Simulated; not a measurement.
# V_O (+1) in a 128-atom cell of ZnO (P6_3mc)

One charge state (+1) of a vacancy in ZnO (P6_3mc), run in a cell of 128 host atoms with 1 O taken out.

Method: plane-wave PAW DFT, PBEsol and HSE06 form with 0.375 exact exchange; relaxation and single points of a defect supercell at fixed charge in a uniform background.

This is a report of a sequence of runs, with most program output left out.

## Step 1: Starting point

The cell holds 127 atoms: 64 Zn and 63 O. Its edges and angles: a = 15.357 Å, b = 15.357 Å, c = 12.301 Å, α = 125.3°, β = 125.3°, γ = 94.3°. It derives from ZnO (space group P6_3mc). Nearest the centre at fractional (0.553, 0.387, 0.500): Zn8 at 1.98 Å, Zn116 at 1.98 Å, Zn86 at 1.98 Å, Zn20 at 1.99 Å, O15 at 3.22 Å, O93 at 3.22 Å, O92 at 3.22 Å, O78 at 3.22 Å. The cell carries charge +1.

Known beforehand: the electronic dielectric constant, (5.35, 5.35, 5.38), and the static one, (10.39, 10.39, 11.40), computed on the host (DFPT, PBEsol).

The cell's shortest repeat is 12.3 Å.

Spin is on, and the cell's moment is fixed at 1 μB.

## Step 2: Relaxing the atoms, PBEsol

Each atom starts 0.05 Å or so off its site in a random direction: a symmetric start keeps its symmetry, and would miss off-centre moves and Jahn–Teller distortions. Forces are taken at one point at (¼, ¼, ¼). The cell holds 1 electron fewer than the neutral one, with a uniform background that keeps it neutral on the whole. The electron count is odd, so at least one spin is unpaired; this run locks the moment at 1 μB.

qp1_M1.relax/input.yaml reads:

```yaml
crystal:
  lattice:
    - [-4.87506331, 2.81461911, 5.22188359]
    - [4.87506331, -2.81461911, 5.22188359]
    - [1.6250211, 2.81461911, -5.22188359]
  atoms:
    - { symbol: Zn, position: [0.416613, 0.08328, 0.0] }
    - { symbol: Zn, position: [0.416613, 0.58328, 0.5] }
    - { symbol: Zn, position: [0.916613, 0.08328, 0.5] }
    - { symbol: Zn, position: [0.916613, 0.58328, 0.0] }
    - { symbol: Zn, position: [0.33328, 0.166613, 0.5] }
    - { symbol: Zn, position: [0.33328, 0.666613, 0.0] }
    - { symbol: Zn, position: [0.83328, 0.166613, 0.0] }
    - { symbol: Zn, position: [0.83328, 0.666613, 0.5] }
    - { symbol: O, position: [0.106875, 0.273542, 0.5] }
    - { symbol: O, position: [0.106875, 0.773542, 0.0] }
    - { symbol: O, position: [0.606875, 0.273542, 0.0] }
    - { symbol: O, position: [0.606875, 0.773542, 0.5] }
    - { symbol: O, position: [0.023542, 0.356875, 0.0] }
    - { symbol: O, position: [0.023542, 0.856875, 0.5] }
    - { symbol: O, position: [0.523542, 0.356875, 0.5] }
    - { symbol: O, position: [0.523542, 0.856875, 0.0] }
  supercell: [2, 2, 2]
  defects: [{ vacancy: 89 }]
total_charge: 1
basis:
  ecutwfc: 420
  xc_grid: 2
hamiltonian:
  xc: pbesol
kpoints:
  mp_grid: { grid: [1, 1, 1], shift: [0.25, 0.25, 0.25] }
magnetization:
  spin_polarized: true
  initial_magnetization: 1
  spin_locking: { lock_magnetization: hard }
scf:
  occupations: { method: fixed }
  max_iter: 60
output:
  forces: true
  charged_corrections:
    epsilon: [5.35, 5.35, 5.38]
    static_epsilon: [10.39, 10.39, 11.4]
    defect_position: [0.553438, 0.386771, 0.5]
relax:
  f_tol: 0.02
  max_steps: 60
  random_displacement: { amplitude: 0.05, seed: 12 }
checkpoint:
  write: "../qp1_M1.relax.run"
  compress: false
  write_wavefunctions: true
  write_every: 100000
```

On the command line:

```sh
> dft run input.yaml --threads 10 --pin off --max-ram 65945MiB --backend cuda --events-out ev --progress --plain --runs-dir out
```

It took 14 s on 1 × NVIDIA H100 80GB HBM3 with 10 threads of AMD EPYC 7R13 (Zen 3), shared host; peak memory 3.7 GiB; 39 s of CPU time.

Relaxation path:

| step | energy less that of the first step (eV) | largest force component (eV/Å) |
| --- | --- | --- |
| 1 | 0.0000 | 1.1391 |
| 2 | -1.1498 | 0.7429 |
| 3 | -2.0297 | 0.0649 |
| 4 | -2.0339 | 0.0271 |
| 5 | -2.0345 | 0.0067 |

The atoms that moved most (Å, from the sites as typed, ahead of the random displacement, the mean shift of all atoms taken out):

| atom | dx | dy | dz | length |
| --- | --- | --- | --- | --- |
| Zn20 | 0.000 | 0.000 | -0.148 | 0.148 |
| Zn86 | -0.118 | 0.068 | 0.042 | 0.143 |
| Zn8 | 0.002 | -0.126 | 0.041 | 0.133 |
| Zn116 | 0.111 | 0.061 | 0.041 | 0.133 |
| O27 | 0.002 | -0.001 | 0.025 | 0.025 |
| Zn82 | -0.001 | 0.018 | -0.012 | 0.022 |
| Zn3 | -0.016 | -0.008 | -0.012 | 0.022 |
| Zn5 | 0.004 | -0.016 | -0.012 | 0.021 |

The largest force component ends at 0.0067 eV/Å, within the tolerance of 0.02 eV/Å. The energy fell by 2.03 eV, counted from the randomly displaced start.

The atoms nearest to the centre after the run:

| atom | distance (Å) |
| --- | --- |
| Zn8 | 2.109 |
| Zn116 | 2.110 |
| Zn86 | 2.119 |
| Zn20 | 2.137 |
| O95 | 3.203 |
| O15 | 3.203 |
| O92 | 3.204 |
| O78 | 3.204 |
| O93 | 3.204 |
| O126 | 3.205 |
| Zn112 | 3.233 |
| O11 | 3.242 |
| O12 | 3.243 |
| O106 | 3.243 |
| O73 | 3.243 |
| O120 | 3.244 |

## Step 3: Single point on the relaxed structure

The relaxed structure is kept and the sampling changed to a 2×2×2 shifted mesh. This run also reports how far each state near the gap is spread, and the spin density at the nuclei.

The sampling is now a 2×2×2 shifted mesh.

qp1_M1.semi/input.yaml reads:

```yaml
crystal:
  checkpoint: "../qp1_M1.relax.run"
  host: checkpoint
total_charge: 1
basis:
  ecutwfc: 420
  xc_grid: 2
hamiltonian:
  xc: pbesol
kpoints:
  mp_grid: { grid: [2, 2, 2], shift: [0.5, 0.5, 0.5] }
magnetization:
  spin_polarized: true
  initial_magnetization: 1
  spin_locking: { lock_magnetization: hard }
scf:
  occupations: { method: fixed }
  max_iter: 60
output:
  forces: true
  charged_corrections:
    epsilon: [5.35, 5.35, 5.38]
    static_epsilon: [10.39, 10.39, 11.4]
    defect_position: [0.553438, 0.386771, 0.5]
  eigenvalues: true
  eigenstates: { localisation: true }
  populations: true
  efg: {}
  write_density: true
  write_potential: true
  volumetric_format: npy
checkpoint:
  read: "../qp1_M1.relax.run"
  write: "../qp1_M1.semi.run"
  compress: false
  write_wavefunctions: false
  write_every: 100000
```

Run time: 32 s. Hardware: 1 × NVIDIA H100 80GB HBM3 with 10 threads; peak memory 5.1 GiB.

Under PBEsol at a 2×2×2 shifted mesh the largest force component on this structure is 0.08 eV/Å.

From eigenstates.tsv, first k-point; energies on the run's zero. The participation number counts the atoms that a state is spread over, of 127; bands count from 0.

| spin | band | energy (eV) | occupation | participation | largest share on | share |
| --- | --- | --- | --- | --- | --- | --- |
| down | 566 | 6.563 | 1.00 | 89.1 | O13 | 0.02 |
| down | 567 | 6.618 | 1.00 | 72.9 | O47 | 0.03 |
| down | 568 | 6.708 | 1.00 | 86.8 | O58 | 0.03 |
| down | 569 | 6.757 | 1.00 | 92.4 | O47 | 0.02 |
| down | 570 | 6.777 | 1.00 | 68.3 | O122 | 0.03 |
| down | 571 | 6.858 | 1.00 | 70.2 | O121 | 0.03 |
| down | 572 | 8.181 | 0.00 | 20.3 | Zn8 | 0.11 |
| down | 573 | 8.842 | 0.00 | 110.6 | Zn86 | 0.01 |
| down | 574 | 9.207 | 0.00 | 83.3 | Zn20 | 0.04 |
| down | 575 | 9.759 | 0.00 | 95.4 | Zn8 | 0.03 |
| down | 576 | 9.959 | 0.00 | 97.9 | O58 | 0.02 |
| up | 567 | 6.614 | 1.00 | 72.7 | O47 | 0.03 |
| up | 568 | 6.701 | 1.00 | 85.8 | O58 | 0.03 |
| up | 569 | 6.753 | 1.00 | 92.1 | O47 | 0.02 |
| up | 570 | 6.771 | 1.00 | 67.8 | O122 | 0.03 |
| up | 571 | 6.854 | 1.00 | 69.7 | O121 | 0.03 |
| up | 572 | 7.808 | 1.00 | 16.6 | Zn8 | 0.12 |
| up | 573 | 8.827 | 0.00 | 110.5 | Zn86 | 0.02 |
| up | 574 | 9.120 | 0.00 | 95.9 | Zn20 | 0.03 |
| up | 575 | 9.717 | 0.00 | 84.1 | Zn8 | 0.04 |
| up | 576 | 9.943 | 0.00 | 95.9 | O58 | 0.02 |
| up | 577 | 10.014 | 0.00 | 98.4 | Zn86 | 0.03 |

Löwdin populations of the atoms near the centre, and their excess over far atoms of the same element, which can also hold differences between inequivalent host sites (the log counts sites from 0):

| atom | distance from the centre (Å) | electrons | excess |
| --- | --- | --- | --- |
| Zn8 | 2.11 | 10.713 | 0.132 |
| Zn116 | 2.11 | 10.713 | 0.132 |
| Zn86 | 2.12 | 10.710 | 0.129 |
| Zn20 | 2.14 | 10.704 | 0.123 |
| O95 | 3.20 | 7.230 | -0.004 |
| O15 | 3.20 | 7.230 | -0.004 |
| O92 | 3.20 | 7.230 | -0.005 |
| O78 | 3.20 | 7.230 | -0.004 |

The largest moments in the atoms' spheres: O93 0.02, O15 0.02, O92 0.02, O126 0.02, O78 0.02, O95 0.02 μB.

Contact couplings A = (2/3) μ0 ge μB gN μN ρs / (2S h), for each element's most abundant magnetic isotope:

| atom | isotope | distance from the centre (Å) | contact spin density (e/Å³) | A (MHz) |
| --- | --- | --- | --- | --- |
| Zn116 | 67Zn | 2.11 | 1.52 | 62.9 |
| Zn8 | 67Zn | 2.11 | 1.51 | 62.9 |
| Zn86 | 67Zn | 2.12 | 1.42 | 59.0 |
| Zn20 | 67Zn | 2.14 | 1.09 | 45.3 |
| O78 | 17O | 3.20 | 0.190 | -17.1 |
| O126 | 17O | 3.21 | 0.190 | -17.1 |
| O95 | 17O | 3.20 | 0.185 | -16.6 |
| O15 | 17O | 3.20 | 0.172 | -15.5 |
| O93 | 17O | 3.20 | 0.172 | -15.5 |
| O92 | 17O | 3.20 | 0.167 | -15.0 |

Spin density in the ab plane at fractional z = 0.500, through the centre, with atoms of Zn and O within 0.45 Å of it.

Values in units of 1e-2 e/Å³, 13 rows by 16 columns, each cell a mean:
```
0.0 0.0 0.0 0.0 0.1 0.0 0.0 0.0 0.0 0.0 0.0 0.0 0.1 0.0 0.0 0.0
0.1 0.1 0.0 0.0 0.0 0.0 0.0 0.0 0.1 0.1 0.0 0.0 0.1 0.0 0.0 0.0
0.0 0.0 0.0 0.0 0.0 0.0 0.0 0.1 0.0 0.0 0.0 0.0 0.0 0.0 0.0 0.0
0.0 0.0 0.0 0.0 0.0 0.0 0.0 0.0 0.1 0.0 0.0 0.0 0.0 0.0 0.0 0.0
0.1 0.0 0.0 0.0 0.1 0.1 0.0 0.0 0.2 0.0 0.0 0.0 0.1 0.0 0.0 0.0
0.0 0.0 0.0 0.0 0.0 0.0 0.0 0.0 0.1 0.0 0.0 0.0 0.0 0.0 0.0 0.0
0.0 0.0 0.0 0.0 0.0 0.0 0.0 0.2 1.0 0.9 0.2 0.0 0.1 0.1 0.0 0.0
0.1 0.1 0.0 0.0 0.2 0.0 0.1 1.1 2.9 2.9 1.2 1.2 1.6 0.2 0.0 0.0
0.0 0.0 0.0 0.0 0.0 0.0 0.2 1.2 2.7 2.6 1.1 0.2 0.0 0.0 0.0 0.0
0.0 0.0 0.0 0.0 0.0 0.0 0.1 0.6 0.5 0.5 0.2 0.0 0.0 0.0 0.0 0.0
0.2 0.0 0.0 0.0 0.0 0.1 0.0 0.3 2.5 0.0 0.0 0.0 0.1 0.0 0.0 0.0
0.0 0.0 0.0 0.0 0.1 0.1 0.1 0.2 0.3 0.0 0.0 0.0 0.1 0.1 0.1 0.0
0.0 0.0 0.0 0.1 0.0 0.0 0.0 0.0 0.0 0.0 0.0 0.0 0.0 0.0 0.0 0.0
```
Columns run along a (15.4 Å), rows up along b (15.4 Å). Atoms in or near the plane, at fractional coordinates: Zn at (0.21, 0.04), Zn at (0.45, 0.28), Zn at (0.17, 0.33), Zn at (0.42, 0.08), O at (0.05, 0.39), O at (0.30, 0.14), O at (0.01, 0.18), O at (0.26, 0.43), Zn at (0.21, 0.54), Zn at (0.46, 0.79), Zn at (0.17, 0.83), Zn at (0.42, 0.58), O at (0.05, 0.89), O at (0.30, 0.64) and more.

Electrostatic potential energy in the ab plane at fractional z = 0.500, through the centre, with atoms of Zn and O within 0.45 Å of it. With pseudopotentials it is smooth inside the atoms' cores, unlike the true potential.

Values in eV, 13 rows by 16 columns, each cell a mean:
```
  8   9  10  -1 -16  11  11  12   9   9  10  -1 -16  10  11  12
-15 -12 -10  -6  -1  11  10   7 -15 -12 -11  -6  -2  11  10   7
  1   7 -18  -5  11  12  -3 -29   0   7 -18  -5  11  12  -3 -29
 -6  11  11  11  11  11   7  -5  -6  11  11  11  11  11   7  -5
-12  11  11  10 -13 -11  -1  -4 -12  10  11  10 -13 -10  -1  -4
 11  12   0 -22  -1   4 -26 -10  11  12   0 -22  -1   4 -26 -10
 11  11   3 -12   1  11   8  10  11  11   3 -12   1  11   8  10
 -6  -4   7  -3 -22  10  11  11  11  11   8  -4 -22  10  11  11
 -5  -2 -27 -11  11  11   4  -8   7   8 -23 -17  10  12   5 -11
  3  10   1   7  11  11  -7 -24   4  10   0   4  11  11  -1 -22
-23  10  11  12   2   2   9  -2 -24  10  11  12   2   3  10  -1
  7  12   8  -1 -10  -8 -20  -9   7  11   8  -1 -11  -8 -20  -9
 11  11  -3 -29   1   9  -9   1  11  11  -4 -29   1   9  -8   2
```
Columns run along a (15.4 Å; values clipped at the 3rd and 97th percentile), rows up along b (15.4 Å). Atoms in or near the plane, at fractional coordinates: Zn at (0.21, 0.04), Zn at (0.45, 0.28), Zn at (0.17, 0.33), Zn at (0.42, 0.08), O at (0.05, 0.39), O at (0.30, 0.14), O at (0.01, 0.18), O at (0.26, 0.43), Zn at (0.21, 0.54), Zn at (0.46, 0.79), Zn at (0.17, 0.83), Zn at (0.42, 0.58), O at (0.05, 0.89), O at (0.30, 0.64) and more.

Valence density in the ab plane at fractional z = 0.500, through the centre, with atoms of Zn and O within 0.45 Å of it. It is the smooth field of the valence electrons, not physical close to the nuclei.

Values in e/Å³, 13 rows by 16 columns, each cell a mean:
```
 0  0  0  1  3  0  0  0  0  0  0  1  3  0  0  0
 3  2  4  2  1  0  0  0  3  2  4  2  1  0  0  0
 1  0  7  2  0  0  1 12  1  0  7  2  0  0  1 12
 2  0  0  0  0  0  0  1  2  0  0  0  0  0  0  1
 3  0  0  0  3  2  1  1  3  0  0  0  3  2  1  1
 0  0  1  9  1  1 10  2  0  0  1  9  1  1 10  2
 0  0  0  4  1  0  0  0  0  0  0  4  1  0  0  0
 2  2  0  1  4  0  0  0  0  0  0  1  4  0  0  0
 1  1 10  2  0  0  0  2  0  0  8  4  0  0  0  3
 0  0  0  0  0  0  1 10  0  0  1  0  0  0  1  9
 4  0  0  0  1  1  0  1  4  0  0  0  1  1  0  1
 0  0  0  1  2  2  8  2  0  0  0  1  2  2  9  2
 0  0  1 12  0  0  3  1  0  0  1 12  0  0  2  1
```
Columns run along a (15.4 Å), rows up along b (15.4 Å). Atoms in or near the plane, at fractional coordinates: Zn at (0.21, 0.04), Zn at (0.45, 0.28), Zn at (0.17, 0.33), Zn at (0.42, 0.08), O at (0.05, 0.39), O at (0.30, 0.14), O at (0.01, 0.18), O at (0.26, 0.43), Zn at (0.21, 0.54), Zn at (0.46, 0.79), Zn at (0.17, 0.83), Zn at (0.42, 0.58), O at (0.05, 0.89), O at (0.30, 0.64) and more.

## Step 4: Relaxation, HSE06 form with 0.375 exact exchange

A change of functional changes the forces, most of all where a carrier localises, so the structure is relaxed again under HSE06 form with 0.375 exact exchange.

The sampling is now the zone centre alone.

qp1_M1.hrelax/input.yaml reads:

```yaml
crystal:
  checkpoint: "../qp1_M1.relax.run"
  host: checkpoint
total_charge: 1
basis:
  ecutwfc: 420
  xc_grid: 2
hamiltonian:
  xc: { preset: hse06, exx: 0.375 }
kpoints:
  mp_grid: { grid: [1, 1, 1] }
magnetization:
  spin_polarized: true
  initial_magnetization: 1
  spin_locking: { lock_magnetization: hard }
scf:
  occupations: { method: fixed }
  max_iter: 60
output:
  forces: true
  charged_corrections:
    epsilon: [5.35, 5.35, 5.38]
    static_epsilon: [10.39, 10.39, 11.4]
    defect_position: [0.553438, 0.386771, 0.5]
relax:
  f_tol: 0.02
  max_steps: 40
  escape_saddle: false
checkpoint:
  read: "../qp1_M1.relax.run"
  write: "../qp1_M1.hrelax.run"
  compress: false
  write_wavefunctions: true
  write_every: 100000
```

It took 93 s on 1 × NVIDIA H100 80GB HBM3 with 10 threads; peak memory 4 GiB; 4.9 min of CPU time.

The steps of the relaxation:

| step | energy less that of the first step (eV) | largest force component (eV/Å) |
| --- | --- | --- |
| 1 | 0.0000 | 0.2740 |
| 2 | -0.0205 | 0.1620 |
| 3 | -0.0331 | 0.0399 |
| 4 | -0.0341 | 0.0096 |

The atoms that moved most (Å):

| atom | dx | dy | dz | length |
| --- | --- | --- | --- | --- |
| Zn20 | 0.001 | 0.000 | -0.122 | 0.122 |
| Zn116 | 0.046 | 0.027 | 0.023 | 0.058 |
| Zn8 | -0.001 | -0.053 | 0.023 | 0.058 |
| Zn86 | -0.041 | 0.024 | 0.024 | 0.053 |
| Zn23 | -0.015 | 0.009 | -0.024 | 0.029 |
| Zn24 | 0.009 | 0.007 | -0.020 | 0.023 |
| Zn5 | -0.002 | -0.012 | -0.020 | 0.023 |
| O92 | -0.005 | 0.003 | -0.019 | 0.020 |

The largest force component ends at 0.0096 eV/Å, within the tolerance of 0.02 eV/Å. The energy fell by 0.03 eV.

The atoms nearest to the centre after the run:

| atom | distance (Å) |
| --- | --- |
| Zn8 | 2.167 |
| Zn116 | 2.168 |
| Zn86 | 2.172 |
| Zn20 | 2.259 |
| O95 | 3.212 |
| O78 | 3.213 |
| O126 | 3.214 |
| O15 | 3.221 |
| O93 | 3.222 |
| O92 | 3.223 |
| Zn112 | 3.239 |
| O12 | 3.246 |
| O120 | 3.247 |
| O11 | 3.248 |
| O73 | 3.248 |
| O91 | 3.249 |

## Step 5: Single point

This run also reports how far each state near the gap is spread, and the spin density at the nuclei.

qp1_M1.hyb/input.yaml reads:

```yaml
crystal:
  checkpoint: "../qp1_M1.hrelax.run"
  host: checkpoint
total_charge: 1
basis:
  ecutwfc: 420
  xc_grid: 2
hamiltonian:
  xc: { preset: hse06, exx: 0.375 }
kpoints:
  mp_grid: { grid: [1, 1, 1] }
magnetization:
  spin_polarized: true
  initial_magnetization: 1
  spin_locking: { lock_magnetization: hard }
scf:
  occupations: { method: fixed }
  max_iter: 60
output:
  forces: true
  charged_corrections:
    epsilon: [5.35, 5.35, 5.38]
    static_epsilon: [10.39, 10.39, 11.4]
    defect_position: [0.553438, 0.386771, 0.5]
  eigenvalues: true
  eigenstates: { localisation: true }
  populations: true
  efg: {}
  write_density: true
  write_potential: true
  volumetric_format: npy
checkpoint:
  read: "../qp1_M1.hrelax.run"
  write: "../qp1_M1.hyb.run"
  compress: false
  write_wavefunctions: false
  write_every: 100000
```

Run time: 63 s. Hardware: 1 × NVIDIA H100 80GB HBM3 with 10 threads; peak memory 4 GiB.

Under HSE06 form with 0.375 exact exchange at the zone centre alone, the highest filled state is spin up, spread over 13 of 127 atoms, and the lowest empty one, 1.13 eV above it, is spin down, spread over 53 of 127 atoms.

The largest moments in the atoms' spheres: O95 0.02, O126 0.02, O78 0.02, O92 0.01, O15 0.01, O93 0.01 μB.

(Continued in part 2 of 2.)

[Logs are printed without paths, hosts, clocks, repeated set-up lines and the standing remarks that a program may print on its own settings, such as how far it seeks lower states.]

[Hosts, paths, dates, database ids (printed as entryN), source tags and the programs' standing remarks are cut or masked in the printed files.]

[A defect's name tells the site on which it was built; relaxed atoms can leave that site.]

[For some hosts the program warned that the k-mesh of the response run may be too coarse for force constants and the static dielectric constant; such warnings are not shown here.]
